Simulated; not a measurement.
# The substitutional impurity Cr_Al in AlP (F-43m) at charge 0, part 2 of 2

Aim: the structure, spin and electronic states of Cr_Al in AlP (F-43m) with charge 0. The model is a cell of 216 host atoms with 1 Al taken out and 1 Cr put in.

Plane-wave PAW DFT, PBE; relaxation and single points of a defect supercell.

So far: The starting structure; Geometry, PBE.

## 3. Single point on the relaxed structure

Level of this step: plane-wave PAW DFT, PBE; single point of a neutral defect supercell on the structure relaxed with PBE.

This run also reports how far each state near the gap is spread, and the spin density at the nuclei.

File q0_M3.point/input.yaml:

```yaml
crystal:
  checkpoint: "../q0_M3.relax_smeared.run"
  host: checkpoint
basis:
  ecutwfc: 420
  xc_grid: 2
hamiltonian:
  xc: pbe
kpoints:
  mp_grid: { grid: [1, 1, 1] }
magnetization:
  spin_polarized: true
  initial_magnetization: 3
  spin_locking: { lock_magnetization: hard }
scf:
  occupations: { method: fermi_dirac, width: 0.01 }
  max_iter: 80
output:
  forces: true
  eigenvalues: true
  charged_corrections:
    epsilon: 8.12
    static_epsilon: 10.38
    defect_position: [0.5, 0.5, 0.666667]
  eigenstates: { localisation: true }
  populations: true
  efg: {}
  band_densities: [{ bands: [v1, v1] }, { bands: [c1, c1] }]
  write_density: true
  write_potential: true
  volumetric_format: npy
  elf: true
checkpoint:
  read: "../q0_M3.relax_smeared.run"
  write: "../q0_M3.point.run"
  compress: false
  write_wavefunctions: false
  write_every: 100000
```

The run is started by

```
dft run input.yaml --threads 4 --pin off --max-ram 18841MiB --backend cpu --events-out ev --progress --plain --runs-dir out
```

Numbers of over 12 decimals in the logs are rounded to 6 here.

What it wrote:

```text
[...]
crystal.checkpoint: the structure is that of <dir>, a `relax` run, at its step 6: its result, under pbe at a charge of 0 e; 216 atoms read, 1 with a starting moment; crystal.structure_sha256 for this input is
[...]
Crystal: 216 atoms, lattice volume = 4509.852 Å³
Basis set: ecut = 420 eV, 88327 PW (Γ), exchange–correlation on 240×240×240 points (8 copies of the dense FFT grid, shifted against one another)
Bands: 655, of which v1, the nominal top of the filled ones, is band 438 counted from 1 (437 counted from 0)
Symmetry: 1 space group operations
[...]
k-points: 1
[...]
Stability of the state it starts from, as read at its close in the collinear treatment: not read negative (Ritz values of 1 − χ₀K, real part plus size of imaginary part, from 0.65 to 1.3, by its mixing steps under no symmetry); [...]
Starting moments: Σ|m| = 3 μB on 1 of 216 sites; this step starts from the density that it was given
[...]
SCF iter   1: F=—  HF=-142637.029758 eV  |F-HF|=—  |Δ(HF+E_count)|=         —  Δρ=2.73e-7 (↑2.73e-7 ↓1.20e-7)  dr2=1.10e-8  dr2_m=8.97e-10  M=3.000 μB ∫|m|=3.722 μB  β_m=0.30  ethr=3.92e-12  ⟨swp⟩=5.5  Hψ=3076  notcnv=0
[...]
spin=Collinear: Resta preconditioning applied to the charge; magnetization (m = ρ↑ − ρ↓) channel mixes plain (no charge-response kernel on spin).
SCF iter   2: F=-142637.029758 eV  HF=-142637.029758 eV  |F-HF|=2.30e-9  |Δ(HF+E_count)|=  5.53e-10  Δρ=1.86e-7 (↑1.86e-7 ↓1.23e-7)  dr2=4.18e-9  dr2_m=5.12e-10  M=3.000 μB ∫|m|=3.722 μB  ethr=1.26e-12  ⟨swp⟩=7.5  Hψ=5670  notcnv=0
SCF 1 converged in 2 iterations: F = -142637.029758 eV  dr2 = 4.18e-9
[...]
SCF converged after 2 iterations
[...]
Magnetization: 3.0000 μB (439.0000 up, 436.0000 down)
Absolute magnetization: 3.7270 μB (∫|ρ↑−ρ↓|, with the PAW one-centre terms)
[...]
Per-site moments (μB) at R_I (Å): [(-7.390936601829001e-6, 0.983542), (-7.988314764146299e-6, 0.983377), (-7.900550764898993e-6, 0.983523), [... 213 left out ...]
Free energy (F): -142637.029758 eV
[...]
Internal energy: -142637.029756 eV  (E = F + TS)
E sigma→0 (E₀):  -142637.029757 eV
Entropy (-TS):   -0.000001 eV (-0.000 meV/atom)
Fermi energy:    5.785552 (↑ 5.785552, ↓ 5.617289) eV
[...]
--- Forces (eV/Å), atoms counted from 1 ---
  atom   1  Al    -0.00071840    -0.00055450    -0.00047924
  atom   2  Al     0.00023800     0.00032658    -0.00055097
  [... 103 atoms left out ...]
  atom 106  Al    -0.00095420    -0.00039779     0.00063496
  atom 107  Al    -0.00006503    -0.00015460     0.00026733
  [... 1 atom left out ...]
  atom 109  P      0.00050974     0.00027644    -0.00170798
  [... 2 atoms left out ...]
  atom 112  P      0.00036983     0.00305961     0.00410914
  atom 113  Al    -0.00139923    -0.00054769    -0.00012929
  [... 1 atom left out ...]
  atom 115  Al    -0.00141025     0.00066669     0.00050655
  atom 116  Cr     0.00070433     0.00175237     0.00141767
  [... 1 atom left out ...]
  atom 118  P     -0.00185952    -0.00070105    -0.00088552
  atom 119  P     -0.00062482    -0.00668590    -0.00281315
  [... 65 atoms left out ...]
  atom 185  Al     0.00131556     0.00013865    -0.00002639
  [... 31 atoms left out ...]
  max |Σ_I F_I| component: 4.05e-6 eV/Å
--- PAW observables at the nuclei: V_zz in 10²¹ V/m², potentials from the cell's mean, atoms counted from 1 ---
  [... 210 lines on atoms farther from the defect left out ...]
  atom 106  Al V_zz =    -0.218798   η = 0.7244   by run symmetry: allowed
            electrostatic potential = -1226.553680 V   contact ρ = 10084.259405 e/Å³   contact ρ_s (e/Å³): all electrons +0.144961, valence +0.145337
  atom 107  Al V_zz =    +0.196069   η = 0.5401   by run symmetry: allowed
[...]
atom 109  P  V_zz =    -0.508890   η = 0.5055   by run symmetry: allowed
[...]
atom 112  P  V_zz =    -3.278176   η = 0.1681   by run symmetry: allowed
[...]
atom 113  Al V_zz =    +0.214236   η = 0.4321   by run symmetry: allowed
[...]
atom 115  Al V_zz =    +0.193055   η = 0.5044   by run symmetry: allowed
[...]
atom 116  Cr V_zz =    -6.565858   η = 0.9332   by run symmetry: allowed
[...]
atom 118  P  V_zz =    -3.200040   η = 0.1688   by run symmetry: allowed
[...]
atom 119  P  V_zz =    -0.521676   η = 0.4724   by run symmetry: allowed
[...]
atom 185  Al V_zz =    +0.215050   η = 0.4472   by run symmetry: allowed
[...]
--- Band table (eV) ---
[...]
--- Löwdin populations: 216 sites ---
  site symbol       q [e]    m [muB]
     0     Al      2.6018     0.0000
     1     Al      2.6020    -0.0000
  [... 103 atoms left out ...]
   105     Al      2.6180     0.0170
   106     Al      2.6149     0.0254
  [... 1 atom left out ...]
   108      P      5.3110    -0.1299
  [... 2 atoms left out ...]
   111      P      5.4194    -0.0169
   112     Al      2.6153     0.0259
  [... 1 atom left out ...]
   114     Al      2.6147     0.0257
   115     Cr     13.3221     3.0144
  [... 1 atom left out ...]
   117      P      5.4147    -0.0217
   118      P      5.3113    -0.1298
  [... 65 atoms left out ...]
   184     Al      2.6155     0.0256
  [... 31 atoms left out ...]
  spilling = 0.007351 (of n_electrons = 875.000000)
--- Band densities, each state counted as filled ---
  window                                       electrons  max residual (eV)  cut levels
  bands: [v1, v1]                    1.000000 + 1.000000             9.7e-6           0
  bands: [c1, c1]                    1.000000 + 1.000000             1.1e-5           0
```

Wall time 4 min (4 threads of Arm Neoverse V1, shared host); peak memory 12 GiB.

From eigenstates.tsv, first k-point; energies on the run's zero. The participation number counts the atoms that a state is spread over, of 216; bands count from 0.

```csv
spin,band,energy (eV),occupation,participation,largest share on,share
down,430,4.523,1.00,118.4,P135,0.02
down,431,4.523,1.00,122.6,P127,0.02
down,432,4.523,1.00,127.2,P88,0.02
down,433,4.801,1.00,162.7,P136,0.01
down,434,4.804,1.00,161.3,P46,0.01
down,435,4.806,1.00,163.0,P101,0.01
down,436,6.422,0.00,123.6,Cr116,0.06
down,437,6.438,0.00,162.9,Cr116,0.04
down,438,6.447,0.00,193.7,Cr116,0.02
down,439,6.782,0.00,3.0,Cr116,0.57
down,440,6.797,0.00,3.2,Cr116,0.55
up,433,4.740,1.00,8.3,Cr116,0.33
up,434,4.745,1.00,8.5,Cr116,0.33
up,435,4.785,1.00,152.6,Cr116,0.01
up,436,4.792,1.00,155.2,P102,0.01
up,437,4.796,1.00,93.9,Cr116,0.07
up,438,5.665,1.00,4.8,Cr116,0.43
up,439,5.907,0.00,4.5,Cr116,0.45
up,440,5.945,0.00,4.7,Cr116,0.44
up,441,6.482,0.00,196.0,Cr116,0.01
up,442,6.488,0.00,190.4,Cr116,0.02
up,443,6.494,0.00,183.0,Cr116,0.03
```

Under PBE at the zone centre alone, the highest filled state is spin up, spread over 5 of 216 atoms, and the lowest empty one, 0.24 eV above it, is spin up, spread over 5 of 216 atoms.

Valence electrons by atom (Löwdin), nearest atoms first, with the excess over far atoms of the same element, which can also hold differences between inequivalent host sites (the log counts sites from 0):

```csv
atom,distance from the centre (Å),electrons,excess
Cr116,0.09,13.322,-
P109,2.30,5.311,-0.028
P119,2.31,5.311,-0.028
P118,2.40,5.415,0.076
P112,2.41,5.419,0.080
Al113,3.86,2.615,0.014
Al185,3.86,2.615,0.014
Al107,3.87,2.615,0.013
```

The largest moments in the atoms' spheres: Cr116 2.52, P109 -0.05, P119 -0.05, P118 -0.02, P112 -0.02, Al115 0.01 μB.

Contact couplings A = (2/3) μ0 ge μB gN μN ρs / (2S h), for each element's most abundant magnetic isotope:

```csv
atom,isotope,distance from the centre (Å),contact spin density (e/Å³),A (MHz)
P109,31P,2.30,-0.522,-46.7
P119,31P,2.31,-0.521,-46.6
P118,31P,2.40,-0.279,-25.0
P112,31P,2.41,-0.271,-24.3
Cr116,53Cr,0.09,-1.23,15.4
Al113,27Al,3.86,0.251,14.4
Al115,27Al,3.87,0.249,14.4
Al185,27Al,3.86,0.247,14.2
Al107,27Al,3.87,0.246,14.2
Al114,27Al,3.96,0.198,11.4
```

Spin density in the ac plane at fractional y = 0.500, through the centre, with atoms of Al and Cr within 0.45 Å of it.

Ten even steps from '0' (0.0 e/Å³) to '9' (2.3 e/Å³), each cell a mean:
```
00000000000000000000000000000000000000000000
00000000000000000000000000000000000000000000
00000000000000000000000000000000000000000000
00000000000000000000000000000000000000000000
00000000000000000000000000000000000000000000
00000000000000000000000000000000000000000000
00000000000000000000001000000000000000000000
00000000000000000000279410000000000000000000
00000000000000000000146200000000000000000000
00000000000000000000000000000000000000000000
00000000000000000000000000000000000000000000
00000000000000000000000000000000000000000000
00000000000000000000000000000000000000000000
00000000000000000000000000000000000000000000
00000000000000000000000000000000000000000000
00000000000000000000000000000000000000000000
00000000000000000000000000000000000000000000
00000000000000000000000000000000000000000000
00000000000000000000000000000000000000000000
00000000000000000000000000000000000000000000
00000000000000000000000000000000000000000000
00000000000000000000000000000000000000000000
00000000000000000000000000000000000000000000
00000000000000000000000000000000000000000000
```
Columns run along a (16.5 Å), rows up along c (16.5 Å). Atoms in or near the plane, at fractional coordinates: Al at (0.00, 0.17), Al at (0.17, 0.00), Al at (0.00, 0.50), Al at (0.17, 0.33), Al at (0.00, 0.83), Al at (0.17, 0.67), Al at (0.33, 0.17), Al at (0.50, 0.00), Al at (0.33, 0.50), Al at (0.50, 0.33), Al at (0.33, 0.84), Cr at (0.50, 0.67), Al at (0.67, 0.17), Al at (0.83, 0.00) and more.

Electrostatic potential energy in the ac plane at fractional y = 0.500, through the centre, with atoms of Al and Cr within 0.45 Å of it. With pseudopotentials it is smooth inside the atoms' cores, unlike the true potential.

Ten even steps from '0' (-13 eV) to '9' (10 eV), each cell a mean:
```
99997312127899999986212147999999985122158999
99988866678899999988766788999999988766788999
35789999999874335789999999864346889999998864
41379999999731430589999999721421689999998512
21479999999841212689999999731212689999998621
67889999999887667889999998876567889999998876
99998643468899999998643478999999987534578999
99997214216899999985000027999999984033148999
99997312127899999986100038999999985122158999
99988866678899999988765788999999988766788999
35789999999875335789999999875446889999998864
41279999999841330489999999721321589999998512
21479999999851221589999999731211689999998621
67888999999887667889999999886567889999998876
99998743468899999988643578999999987544578999
99997214216899999985124127999999984033148999
99997312126899999986212137999999985122158999
99988866678899999988766688999999988766788999
35789999999875335789999999874346889999998864
41379999999841330489999999721421689999998512
21479999999841221589999999731212689999998621
66889999999887667889999998886667889999998876
99998643468899999988643478999999987534578999
99996224216899999985134127999999984033148999
```
Columns run along a (16.5 Å; values clipped at the 3rd and 97th percentile), rows up along c (16.5 Å). Atoms in or near the plane, at fractional coordinates: Al at (0.00, 0.17), Al at (0.17, 0.00), Al at (0.00, 0.50), Al at (0.17, 0.33), Al at (0.00, 0.83), Al at (0.17, 0.67), Al at (0.33, 0.17), Al at (0.50, 0.00), Al at (0.33, 0.50), Al at (0.50, 0.33), Al at (0.33, 0.84), Cr at (0.50, 0.67), Al at (0.67, 0.17), Al at (0.83, 0.00) and more.

Valence density in the ac plane at fractional y = 0.500, through the centre, with atoms of Al and Cr within 0.45 Å of it. It is the smooth field of the valence electrons, not physical close to the nuclei.

Ten steps, logarithmic in the rise over the least value, from '0' (0 e/Å³) to '9' (12 e/Å³), each cell a mean:
```
00011111111100000011111111100000011111111000
01111111111111001111111111110001111111111110
11111100001111111111000011111111111000011111
01110000000111001110000001111011110000001110
11111000001111111110000001111111110000001111
11111110011111111111110111111111111100111111
00111111111110000112234321110000111111111100
00011110011100000012699841100000011100111000
00011111111100000012589731100000011111111000
01111111111111001112222211111001111111111110
11111100001111111211100011121111111000011111
01110000000111001110000001111011110000001110
11111000000111111110000001111011110000001111
11111110011111111111100111111111111100111111
00111111111110000111111111110001111111111100
00011110011100000011100111000000011100111000
00011111111100000011111111100000011111111000
01111111111111001111111111110001111111111110
11111100001111111111000011111111111000011111
01110000000111001110000001111011110000001110
11111000000111111110000001111111110000001111
11111110011111111111100111111111111100111111
00111111111110000111111111110000111111111100
00011110111100000011100111000000011100111000
```
Columns run along a (16.5 Å), rows up along c (16.5 Å). Atoms in or near the plane, at fractional coordinates: Al at (0.00, 0.17), Al at (0.17, 0.00), Al at (0.00, 0.50), Al at (0.17, 0.33), Al at (0.00, 0.83), Al at (0.17, 0.67), Al at (0.33, 0.17), Al at (0.50, 0.00), Al at (0.33, 0.50), Al at (0.50, 0.33), Al at (0.33, 0.84), Cr at (0.50, 0.67), Al at (0.67, 0.17), Al at (0.83, 0.00) and more.

From the caveats of place-levels on the PBE run of this state at the zone centre alone, each cut to its opening words:

- charge 0 (3 μB): its only k-point is the zone centre, where a defect's energies can be off by tenths of an eV or more
- charge 0 (3 μB): flagged: stability check not made

## 4. Summary of results

```
charge                                                                 : 0
total moment                                                           : 3.00 μB, locked in the input
energy gained in the first finished relaxation of this state as set up : 2.91 eV, from the randomly displaced start
largest displacement from the ideal sites                              : 0.09 Å
neighbours of Cr116                                                    : P 2.36, P 2.36, P 2.36, P 2.36, Al 3.81, Al 3.81, Al 3.82, Al 3.82 Å
move of Cr116 off its site                                             : 0.09 Å
highest filled state at the first k-point                              : spin up, spread over 5 of 216 atoms
lowest empty state at the first k-point                                : 0.24 eV above it, spin up, spread over 5 of 216 atoms
largest moment in an atom's sphere                                     : 2.52 μB on Cr116
largest contact hyperfine coupling                                     : -47 MHz (31P, P109)
```

In words: At charge 0 the cell relaxes by 2.91 eV from its start (a figure that depends in part on that start) in its first finished relaxation; after the last one (PBE) atoms stand up to 0.09 Å from the ideal sites; at the first k-point the highest filled state is spread over 5 of 216 atoms and the lowest empty one lies 0.24 eV above it. place-levels (PBE) holds charge 0 at 3 μB. The energy fell by 2.908 eV from the randomly displaced start; against the sites as typed, Cr116 ends farthest off, by 0.09 Å, once the mean shift is taken out. Limits: PBE makes the gap too small and tends to spread out bound carriers.

[Logs are printed without paths, hosts, clocks, repeated set-up lines and the standing remarks that a program may print on its own settings, such as how far it seeks lower states.]

[Hosts, paths, dates, database ids (printed as entryN), source tags and the programs' standing remarks are cut or masked in the printed files.]

[A defect's name tells the site on which it was built; relaxed atoms can leave that site.]

[For some hosts the program warned that the k-mesh of the response run may be too coarse for force constants and the static dielectric constant; such warnings are not shown here.]
